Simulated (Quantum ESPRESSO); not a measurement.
# T-SnS2: band edges from 1 to 3 sheets (PBEsol, Quantum ESPRESSO)

How do the band edges of T-SnS2 move as sheets are stacked?

All values are computed: Quantum ESPRESSO 7.5, PBEsol, plane waves, scalar-relativistic unless marked; slabs or sheets with vacuum, the vacuum level from the planar mean of the electrostatic potential.

| sheets | ionisation potential (eV) | affinity (eV) | gap (eV) | gap on the path |
| --- | --- | --- | --- | --- |
| 1 | 6.75 | 5.21 | 1.54 | indirect, from a point between Γ and M to M |
| 2 | 6.62 | 5.21 | 1.41 | indirect, from a point between K and Γ to M |
| 3 | 6.50 | 5.19 | 1.31 | indirect, from a point between K and Γ to a point between Γ and M |
| crystal, unrelaxed | - | - | 1.37 | - |

From 1 to 3 sheets the gap goes from 1.54 to 1.31 eV: the valence top moves up by 0.25 eV and the conduction bottom up by 0.02 eV. Most of the change is in the valence band. Levels whose orbitals reach out of the sheet split into bonding and antibonding partners across the gap between sheets, and the partner nearer the gap forms the new edge. The crystal's gap exceeds the thickest stack's, against the trend; it was read on a coarse mesh for unrelaxed positions, which can miss the edges.

Kohn–Sham gaps are too small, and the added screening by further sheets, which shifts true quasiparticle edges, is missing.

Wall times in the study that this comes from, which may hold more runs than are used here (SnS2, cutoff 544.2 eV), on shared hosts:

| program | run | level | atoms | k-mesh | hardware | wall time |
| --- | --- | --- | --- | --- | --- | --- |
| Quantum ESPRESSO's pw.x | relaxation of atoms | PBEsol+D3(BJ) | 3 | 6×6×1 | 4 MPI ranks of AMD EPYC 7R13 (Zen 3) | 27 s |
| Quantum ESPRESSO's pw.x | SCF | PBEsol | 3 | 12×12×1 | 4 MPI ranks of AMD EPYC 7R13 (Zen 3) | 19 s |
| Quantum ESPRESSO's pp.x and average.x | post-processing | PBEsol | 3 | 12×12×1 | 1 thread of AMD EPYC 7R13 (Zen 3) | 3.1 s |
| Quantum ESPRESSO's pw.x | bands at fixed density | PBEsol | 3 | – | 4 MPI ranks of AMD EPYC 7R13 (Zen 3) | 22 s |
| Quantum ESPRESSO's pw.x | relaxation of atoms | PBEsol+D3(BJ) | 6 | 6×6×1 | 4 MPI ranks of Intel Xeon Platinum 8488C (Sapphire Rapids) | 4.5 min |
| Quantum ESPRESSO's pw.x | SCF | PBEsol | 6 | 12×12×1 | 4 MPI ranks of Intel Xeon Platinum 8488C (Sapphire Rapids) | 41 s |
| Quantum ESPRESSO's pp.x and average.x | post-processing | PBEsol | 6 | 12×12×1 | 1 thread of Intel Xeon Platinum 8488C (Sapphire Rapids) | 3.4 s |
| Quantum ESPRESSO's pw.x | bands at fixed density | PBEsol | 6 | – | 4 MPI ranks of Intel Xeon Platinum 8488C (Sapphire Rapids) | 60 s |
| Quantum ESPRESSO's pw.x | relaxation of atoms | PBEsol+D3(BJ) | 9 | 6×6×1 | 4 MPI ranks of Arm Neoverse V1 | 17 min |
| Quantum ESPRESSO's pw.x | SCF | PBEsol | 9 | 12×12×1 | 4 MPI ranks of Arm Neoverse V1 | 2.1 min |
| Quantum ESPRESSO's pp.x and average.x | post-processing | PBEsol | 9 | 12×12×1 | 1 thread of Arm Neoverse V1 | 2.5 s |
| Quantum ESPRESSO's pw.x | bands at fixed density | PBEsol | 9 | – | 4 MPI ranks of Arm Neoverse V1 | 3.6 min |
| Quantum ESPRESSO's pw.x | SCF | PBEsol | 3 | 6×6×4 | 4 MPI ranks of Intel Xeon at 2.50GHz (Skylake/Cascade Lake) | 16 s |

Each time is that of one step. Some steps read the files of earlier runs, which need not all be listed here.
